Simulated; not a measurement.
# Zr_Si (+1) in a 54-atom cell of SiC (F-43m), part 2 of 2

Wanted: the geometry of Zr_Si at charge +1 in SiC (F-43m), and the states that it brings. We take a cell of 54 host atoms with 1 Si taken out and 1 Zr put in.

Plane-wave PAW DFT, r2SCAN; relaxation and single points of a defect supercell at fixed charge in a uniform background.

So far: The structure; Relaxation, r2SCAN.

**3. Single point**

Level of this step: plane-wave PAW DFT, r2SCAN; single point of a charged defect supercell on the structure relaxed with r2SCAN; PAW set soft_1.

This run also reports how far each state near the gap is spread, and the spin density at the nuclei.

Contents of qp1_M1.point/input.yaml:

```yaml
crystal:
  checkpoint: "../qp1_M1.relax.run"
  host: checkpoint
total_charge: 1
basis:
  ecutwfc: 500
  xc_grid: 2
hamiltonian:
  xc: r2scan
  pseudopotentials: { kind: paw, paw: { folder: soft_1 } }
kpoints:
  mp_grid: { grid: [2, 2, 2], shift: [0.5, 0.5, 0.5] }
magnetization:
  spin_polarized: true
  initial_magnetization: 1
  spin_locking: { lock_magnetization: hard }
scf:
  occupations: { method: fixed }
  max_iter: 100
output:
  forces: true
  eigenvalues: true
  charged_corrections:
    epsilon: 7.06
    static_epsilon: 10.43
    defect_position: [0.333333, 0.666667, 0.666667]
  eigenstates: { localisation: true }
  populations: true
  efg: {}
  band_densities: [{ bands: [v1, v1] }, { bands: [c1, c1] }]
  write_density: true
  write_potential: true
  volumetric_format: npy
checkpoint:
  read: "../qp1_M1.relax.run"
  write: "../qp1_M1.point.run"
  compress: false
  write_wavefunctions: false
  write_every: 100000
```

Started as:

```console
$ dft run input.yaml --threads 4 --pin off --max-ram 7536MiB --backend cpu --events-out ev --progress --plain --runs-dir out
```

Numbers of over 12 decimals in the logs are rounded to 6 here.

The program printed:

```text
[...]
crystal.checkpoint: the structure is that of <dir>, a `relax` run, at its step 10: its result, under r2scan at a charge of 1 e; 54 atoms read, 0 with a starting moment; crystal.structure_sha256 for this input is
Zr: output.efg is read without spin–orbit coupling, which moves field gradients at and beside such atoms by some per cent and up to a factor of two; PAW files take it under magnetization.noncollinear and magnetization.spin_orbit
[...]
Crystal: 54 atoms, lattice volume = 558.142 Å³
Basis set: ecut = 500 eV, 14163 PW (Γ), exchange–correlation on 144×144×144 points (8 copies of the dense FFT grid, shifted against one another)
Bands: 166, of which v1, the nominal top of the filled ones, is band 112 counted from 1 (111 counted from 0)
Symmetry: 1 space group operations
[...]
k-points: 4 of 8 (time reversal used)
[...]
Stability of the state it starts from, as read at its close in the collinear treatment: not read, because the mixer in use, unlike msr1, does not test its closes by its own steps (another_mixer); its run was given moments
Starting moments: Σ|m| = 1 μB on 54 of 54 sites; this step starts from the density that it was given
[...]
SCF iter   1: F=—  HF=-27629.195295 eV  |F-HF|=—  |Δ(HF+E_count)|=         —  Δρ=8.82e-7 (↑8.80e-7 ↓8.82e-7)  dr2=9.52e-9  dr2_τ=8.73e-11  dr2_m=2.58e-11  M=1.000 μB ∫|m|=1.138 μB  β_m=1.20  ethr=1.35e-11  ⟨swp⟩=3.4  Hψ=3123  notcnv=0
[...]
SCF iter   2: F=-27629.195295 eV  HF=-27629.195295 eV  |F-HF|=1.59e-9  |Δ(HF+E_count)|=   1.34e-9  Δρ=6.75e-7 (↑6.60e-7 ↓6.75e-7)  dr2=5.28e-9  dr2_τ=4.63e-11  dr2_m=1.21e-11  M=1.000 μB ∫|m|=1.138 μB  ethr=4.27e-12  ⟨swp⟩=6.6  Hψ=5580  notcnv=0
SCF 1 converged in 2 iterations: F = -27629.195295 eV  dr2 = 5.28e-9
[...]
this state was not tested for a lower state beside it, because the mixer in use, unlike msr1, does not test its closes by its own steps (another_mixer; see scf.mixing.algorithm and scf.lower_state_search)
SCF converged after 2 iterations
Magnetization: 1.0000 μB (112.0000 up, 111.0000 down)
Absolute magnetization: 1.1416 μB (∫|ρ↑−ρ↓|, with the PAW one-centre terms)
[...]
Per-site moments (μB) at R_I (Å): [(0.000193898, 0.777416), (0.016724, 0.777416), (0.000251518, 0.777496), [... 51 left out ...]
Free energy (F): -27629.195295 eV
[...]
Internal energy: -27629.195295 eV  (E = F + TS)
E sigma→0 (E₀):  -27629.195295 eV
Fermi energy:    9.577045 (↑ 9.522894, ↓ 9.577045) eV
[...]
--- Forces (eV/Å), atoms counted from 1 ---
  atom   1  Si     0.00014571    -0.00047904    -0.00029889
  atom   2  C     -0.00026816     0.00020919     0.00003933
  [... 10 atoms left out ...]
  atom  13  Si     0.00008015    -0.00021666    -0.00034059
  [... 4 atoms left out ...]
  atom  18  C      0.00008091    -0.00016429     0.00043800
  [... 4 atoms left out ...]
  atom  23  Si    -0.00008431    -0.00048542    -0.00044672
  [... 1 atom left out ...]
  atom  25  Si     0.00003772    -0.00011458    -0.00043634
  [... 4 atoms left out ...]
  atom  30  C     -0.00040184     0.00063548    -0.00023283
  atom  31  Si     0.00014403    -0.00031137    -0.00003268
  [... 2 atoms left out ...]
  atom  34  C      0.00027559    -0.00001603     0.00004388
  atom  35  Zr    -0.00018040    -0.00047568    -0.00032387
  atom  36  C     -0.00000687     0.00012489     0.00013023
  [... 16 atoms left out ...]
  atom  53  Si     0.00016414    -0.00024577    -0.00010051
  [... 1 atom left out ...]
  max |Σ_I F_I| component: 8.16e-3 eV/Å
--- PAW observables at the nuclei: V_zz in 10²¹ V/m², potentials from the cell's mean, atoms counted from 1 ---
  [... 24 lines on atoms farther from the defect left out ...]
  atom  13  Si V_zz =    -1.108865   η = 0.5828   by run symmetry: allowed
            electrostatic potential = -1361.936912 V   contact ρ = 12850.561904 e/Å³   contact ρ_s (e/Å³): all electrons -0.090576, valence -0.086512
  [... 8 lines on atoms farther from the defect left out ...]
  atom  18  C  V_zz =    -0.855780   η = 0.0605   by run symmetry: allowed
[...]
atom  23  Si V_zz =    -0.748892   η = 0.2689   by run symmetry: allowed
[...]
atom  25  Si V_zz =    -1.091312   η = 0.4895   by run symmetry: allowed
[...]
atom  30  C  V_zz =    -0.941182   η = 0.0590   by run symmetry: allowed
[...]
atom  31  Si V_zz =    -0.741081   η = 0.5074   by run symmetry: allowed
[...]
atom  34  C  V_zz =    -1.130510   η = 0.0572   by run symmetry: allowed
[...]
atom  35  Zr V_zz =    -0.272315   η = 0.5427   by run symmetry: allowed
[...]
atom  36  C  V_zz =    -1.664660   η = 0.0872   by run symmetry: allowed
[...]
atom  53  Si V_zz =    -0.750176   η = 0.1420   by run symmetry: allowed
[...]
--- Charged-cell corrections in eV (Makov–Payne, q = +1.000 e, ε = 7.060 of the electrons, 10.430 with the ions) ---
[...]
E_corr1          = +0.357746  (monopole, q²α_M/2εL)
  F Makov-Payne    = n/a  (the rows are of the electrons' constant alone; dft place-levels tells what screens the charge)
[...]
--- Band table (eV; the first three rows and the last of 8) ---
[...]
[... further k-points left out ...]
--- Löwdin populations: 54 sites ---
  site symbol       q [e]    m [muB]
     0     Si      2.9366    -0.0029
     1      C      4.9521     0.0266
  [... 10 atoms left out ...]
    12     Si      2.9360    -0.0054
  [... 4 atoms left out ...]
    17      C      4.9241     0.1337
  [... 4 atoms left out ...]
    22     Si      2.9336    -0.0006
  [... 1 atom left out ...]
    24     Si      2.9360    -0.0051
  [... 4 atoms left out ...]
    29      C      4.9267     0.1230
    30     Si      2.9340    -0.0008
  [... 2 atoms left out ...]
    33      C      4.9327     0.0988
    34     Zr     10.8863     0.1041
    35      C      4.9528     0.0118
  [... 16 atoms left out ...]
    52     Si      2.9334    -0.0005
  [... 1 atom left out ...]
  spilling = 0.009607 (of n_electrons = 223.000000)
--- Band densities, each state counted as filled ---
  window                                       electrons  max residual (eV)  cut levels
  bands: [v1, v1]                    1.000000 + 1.000000             2.5e-5           0
  bands: [c1, c1]                    1.000000 + 1.000000             5.5e-5           0
```

It took 57 s on 4 threads of Arm Neoverse V1, shared host; peak memory 2.8 GiB.

From eigenstates.tsv, first k-point; energies on the run's zero. The participation number counts the atoms that a state is spread over, of 54; bands count from 0.

```tsv
spin	band	energy (eV)	occupation	participation	largest share on	share
down	105	8.941	1.00	33.1	C12	0.08
down	106	8.966	1.00	33.1	C28	0.08
down	107	9.149	1.00	12.4	C36	0.23
down	108	9.308	1.00	19.0	C34	0.15
down	109	9.362	1.00	19.4	C18	0.14
down	110	9.577	1.00	38.7	C32	0.04
down	111	9.616	0.00	36.9	C18	0.05
down	112	12.513	0.00	45.7	Zr35	0.05
down	113	12.579	0.00	38.8	Zr35	0.09
down	114	12.584	0.00	39.4	Zr35	0.09
down	115	12.965	0.00	12.0	Zr35	0.26
up	106	8.876	1.00	31.1	C28	0.08
up	107	9.105	1.00	12.5	C36	0.23
up	108	9.163	1.00	22.6	C34	0.13
up	109	9.170	1.00	22.5	C18	0.12
up	110	9.521	1.00	37.7	C38	0.04
up	111	9.523	1.00	37.8	C38	0.04
up	112	12.495	0.00	45.1	Zr35	0.06
up	113	12.552	0.00	36.7	Zr35	0.10
up	114	12.562	0.00	37.4	Zr35	0.10
up	115	12.937	0.00	11.7	Zr35	0.27
up	116	12.946	0.00	11.2	Zr35	0.27
```

Under r2SCAN at the first k-point of a 2×2×2 shifted mesh, the highest filled state is spin down, spread over 39 of 54 atoms, and the lowest empty one, 0.04 eV above it, is spin down, spread over 37 of 54 atoms.

Valence electrons by atom (Löwdin), nearest atoms first, with the excess over far atoms of the same element, which can also hold differences between inequivalent host sites (the log counts sites from 0):

```tsv
atom	distance from the centre (Å)	electrons	excess
Zr35	0.06	10.886	-
C36	2.04	4.953	0.003
C34	2.11	4.933	-0.017
C30	2.12	4.927	-0.023
C18	2.13	4.924	-0.026
Si31	3.10	2.934	0.001
Si23	3.10	2.934	0.000
Si53	3.10	2.933	0.000
```

The largest moments in the atoms' spheres: C18 0.08, C30 0.08, C34 0.06, Zr35 0.05, C42 0.05, C50 0.04 μB.

Contact couplings A = (2/3) μ0 ge μB gN μN ρs / (2S h), for each element's most abundant magnetic isotope:

```tsv
atom	isotope	distance from the centre (Å)	contact spin density (e/Å³)	A (MHz)
C18	13C	2.13	0.0824	13.7
Si37	29Si	5.33	-0.0991	13.0
C30	13C	2.12	0.0731	12.2
Si13	29Si	3.12	-0.0906	11.9
Si5	29Si	3.12	-0.0873	11.5
Si25	29Si	3.12	-0.0844	11.1
Si17	29Si	3.12	-0.0832	11.0
Si47	29Si	3.12	-0.0790	10.4
Si29	29Si	3.12	-0.0762	10.0
Si41	29Si	5.33	-0.0755	9.9
```

Spin density in the ac plane at fractional y = 0.667, through the centre, with atoms of Si and Zr within 0.45 Å of it.

Ten even steps from '_' (-0.25 × 1e-2 e/Å³) to '@' (4.30 × 1e-2 e/Å³), each cell a mean:
```
____________________________________________________
..__________________________________________________
....______________________________________________..
::........__________________________........______..
....--++==....::..______....________....::::..____..
..__::**%%++--****::____......__________::--::..____
______--####==++##::______....____________::--::____
______..--++==::----++::..________________....::..__
________......__..--@@##::____________________..____
________________::::==++::..________________________
______________..::====::..__________________________
____....________..==**==::__________________________
____..::..________::==++--..____________....________
____..::::..________..::::..____________......______
______........__________......____________....______
______________________....::....____________________
________________________......______________________
____________________________________....____________
__________________....____________..::::..__________
__________________........________..::::..__________
____......__________..::::..________..::::....______
____........__________..::::..________..::----::..__
______......__________..::::....________..----::..__
________________________......____________......____
```
Columns run along a (9.2 Å), rows up along c (9.2 Å). Atoms in or near the plane, at fractional coordinates: Si at (0.00, 0.00), Si at (0.00, 0.33), Si at (0.00, 0.67), Si at (0.33, 0.00), Si at (0.33, 0.33), Zr at (0.33, 0.66), Si at (0.67, 0.00), Si at (0.67, 0.33), Si at (0.67, 0.67).

Electrostatic potential energy in the ac plane at fractional y = 0.667, through the centre, with atoms of Si and Zr within 0.45 Å of it. With pseudopotentials it is smooth inside the atoms' cores, unlike the true potential.

Values in eV, 13 rows by 16 columns, each cell a mean:
```
-18 -15   8  10  -4 -16 -21   2  11   2 -15 -20  -7  10   8 -11
  3   3   9  10   9   5   1   7  11  11   8   1   4  10  11  10
  6   3   8   3  -3   3   5   1   8   5   5   5  -2   7   6   3
-14   2   7  -8 -26 -25  -8   5   6 -14 -18 -11   2   5  -8 -20
-13 -14   8   2 -22 -27 -25  -1   9  -4 -14 -17  -7  10   2 -17
 -8  -4   8  10   3 -13 -17  -1   9  10   1  -9  -1  10  11   4
  8   2   7  10   8   8   6   7  10   8   9   6   2   9   9   8
 -8   1   1   3 -14 -11   2   2   6  -8 -15  -3  -1   4  -3 -17
-10 -11   8   6 -18  -8 -16   5   8  -9 -12 -15  -3   9  -1 -18
-16 -13   7  11   2 -14 -18   2  11   8  -9 -18  -7   9  10  -3
  8   4   9  11  10   9   4   7  11  11  10   6   5  10  10  10
  1  -1   1   5  -7  -3   1  -3   6  -3  -5   3  -3   4   0 -10
-14  -4   7   3 -20 -11 -12   5   7 -15 -13 -15   2   8  -6 -17
```
Columns run along a (9.2 Å; values clipped at the 3rd and 97th percentile), rows up along c (9.2 Å). Atoms in or near the plane, at fractional coordinates: Si at (0.00, 0.00), Si at (0.00, 0.33), Si at (0.00, 0.67), Si at (0.33, 0.00), Si at (0.33, 0.33), Zr at (0.33, 0.66), Si at (0.67, 0.00), Si at (0.67, 0.33), Si at (0.67, 0.67).

Valence density in the ac plane at fractional y = 0.667, through the centre, with atoms of Si and Zr within 0.45 Å of it. It is the smooth field of the valence electrons, not physical close to the nuclei.

Values in e/Å³, 13 rows by 16 columns, each cell a mean:
```
0.3 0.3 0.2 0.2 0.3 0.3 0.3 0.3 0.2 0.2 0.3 0.3 0.3 0.2 0.2 0.3
0.6 0.6 0.3 0.1 0.1 0.4 0.6 0.5 0.2 0.1 0.3 0.6 0.5 0.2 0.1 0.3
0.6 0.8 0.5 0.4 0.6 0.5 0.7 0.8 0.5 0.3 0.3 0.7 0.9 0.6 0.3 0.3
0.4 0.6 0.5 0.9 3.0 3.0 1.2 0.6 0.6 0.5 0.3 0.5 0.8 0.7 0.6 0.3
0.2 0.3 0.3 0.4 2.5 3.9 3.0 0.5 0.3 0.3 0.2 0.2 0.3 0.3 0.3 0.2
0.5 0.5 0.2 0.1 0.3 1.3 1.5 0.5 0.1 0.1 0.3 0.5 0.4 0.2 0.1 0.2
0.5 0.8 0.6 0.3 0.2 0.3 0.6 0.5 0.3 0.2 0.3 0.6 0.8 0.5 0.2 0.2
0.5 0.8 0.8 0.6 0.3 0.4 0.7 0.8 0.7 0.4 0.3 0.6 0.9 0.8 0.5 0.3
0.2 0.4 0.4 0.4 0.3 0.2 0.4 0.5 0.5 0.4 0.2 0.3 0.5 0.4 0.4 0.2
0.4 0.4 0.2 0.1 0.2 0.3 0.4 0.3 0.2 0.2 0.3 0.4 0.3 0.2 0.1 0.3
0.5 0.7 0.4 0.2 0.2 0.4 0.7 0.6 0.2 0.1 0.3 0.6 0.7 0.3 0.1 0.2
0.5 0.9 0.8 0.5 0.3 0.4 0.8 0.9 0.6 0.3 0.3 0.7 0.9 0.8 0.4 0.3
0.3 0.6 0.6 0.6 0.3 0.2 0.5 0.6 0.6 0.5 0.2 0.4 0.6 0.6 0.5 0.2
```
Columns run along a (9.2 Å), rows up along c (9.2 Å). Atoms in or near the plane, at fractional coordinates: Si at (0.00, 0.00), Si at (0.00, 0.33), Si at (0.00, 0.67), Si at (0.33, 0.00), Si at (0.33, 0.33), Zr at (0.33, 0.66), Si at (0.67, 0.00), Si at (0.67, 0.33), Si at (0.67, 0.67).

From the caveats of place-levels on the r2SCAN run of this state at a 2×2×2 shifted mesh, each cut to its opening words:

- charge +1 (1 μB): it parts from the run at its places by a charge that spreads by about 2 Å along one vector (1.3 Å or more is wide), by its potential at epsilon 7.06, taken for [...]
- charge +1 (1 μB): a band-filling correction moves a carrier to the host's band edge, which changes its energy by -0.206 eV
- charge +1 (1 μB): flagged: stability check not made

**4. Summary of results**

| Quantity | Value |
| --- | --- |
| charge | +1 |
| total moment | 1.00 μB, locked in the input |
| energy gained in the first finished relaxation of this state as set up | 4.69 eV, from the randomly displaced start |
| largest displacement from the ideal sites | 0.25 Å |
| neighbours of Zr35 | C 2.10, C 2.10, C 2.10, C 2.10, Si 3.07, Si 3.07, Si 3.07, Si 3.11, Si 3.11, Si 3.12, Si 3.12, Si 3.12, Si 3.13 Å |
| move of Zr35 off its site | 0.06 Å |
| highest filled state at the first k-point | spin down, spread over 39 of 54 atoms |
| lowest empty state at the first k-point | 0.04 eV above it, spin down, spread over 37 of 54 atoms |
| largest moment in an atom's sphere | 0.08 μB on C18; 1 other comes within a tenth of that |

What this shows: At charge +1 the cell relaxes by 4.69 eV from its start (a figure that depends in part on that start) in its first finished relaxation; after the last one (r2SCAN) atoms stand up to 0.25 Å from the ideal sites; at the first k-point the highest filled state is spread over 39 of 54 atoms and the lowest empty one lies 0.04 eV above it. place-levels (r2SCAN) holds charge +1 at 1 μB, and puts (+1/0) at -0.06 eV (with band filling) above the valence top, with a gap of 1.71 eV. The energy fell by 4.685 eV from the randomly displaced start; against the sites as typed, C18 ends farthest off, by 0.25 Å, once the mean shift is taken out. Against a neutral run at the same places, place-levels reads the difference in charge as wide (1.98 Å where it is widest against the cell, wide from 1.31 Å); the carrier so read can be that of either run. Under r2SCAN at a 2×2×2 shifted mesh, the place-levels run that reads this state adds a band-filling term of -0.21 eV, which it does where it finds carriers beyond a band edge of the host. Under r2SCAN the spin or a carrier reads as spread out; as far as it is, those hyperfine couplings shrink as the cell grows and aren't those of a centre alone. What this leaves open: r2SCAN makes the gap too small and tends to spread out bound carriers.

[Logs are printed without paths, hosts, clocks, repeated set-up lines and the standing remarks that a program may print on its own settings, such as how far it seeks lower states.]

[Hosts, paths, dates, database ids (printed as entryN), source tags and the programs' standing remarks are cut or masked in the printed files.]

[A defect's name tells the site on which it was built; relaxed atoms can leave that site.]

[For some hosts the program warned that the k-mesh of the response run may be too coarse for force constants and the static dielectric constant; such warnings are not shown here.]
